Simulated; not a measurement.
Records of electronic-structure calculations.

```json
{"subject": "HfTeO (model structure) sheet: optical absorption", "lattice_ang": [[3.5383, 0.0, 0.0], [-1.7691, 3.0642, 0.0], [0.0, 0.0, 29.5523]], "atoms": [["Hf", 0.3333, 0.6667, 0.3065], ["Te", 0.0, 0.0, 0.3746], ["O", 0.6667, 0.3333, 0.2813]], "method": "DFT, PBE, plane-wave PAW, default files, scalar-relativistic, independent-particle optical response without local fields (and 2 further levels or steps)", "program": "unnamed code", "settings_of_one_run": "response mesh 24×24×1, line width 0.15 eV, carrier damping 0.1 eV, cutoff 420 eV, Fermi-Dirac occupations, smearing width 0.05 eV, geometry relaxed", "cost": "3 runs, 1.7 min in all on 4 threads of Intel Xeon Platinum 8559C (Emerald Rapids), shared host (the runs of this entry)", "notes": "Values taken over the cell’s volume include its vacuum. The program’s warnings: optics band completion and optics on partly filled bands. Bands touch or overlap by little at this level, so the carriers are few and their weight hangs on smearing, mesh and functional. The Fermi-Dirac width of 0.05 eV acts as an electron temperature of 580 K in the carriers’ term. The carriers’ damping of 0.1 eV is typed, not computed; it shapes the response at the lowest energies. The run has no spin polarisation; magnetic order or correlation, untested here, could change the spectrum. Spin-orbit coupling is left out although heavy atoms are present.", "results": {"gap_on_the_path": "0 eV", "strongest_absorbance_peak": "6.51 eV", "peak_absorbance": "19.7 %"}}
```

[Logs are printed without paths, hosts, clocks, repeated set-up lines and the standing remarks that a program may print on its own settings, such as how far it seeks lower states.]

[Hosts, paths, dates, database ids (printed as entryN), source tags and the programs' standing remarks are cut or masked in the printed files.]
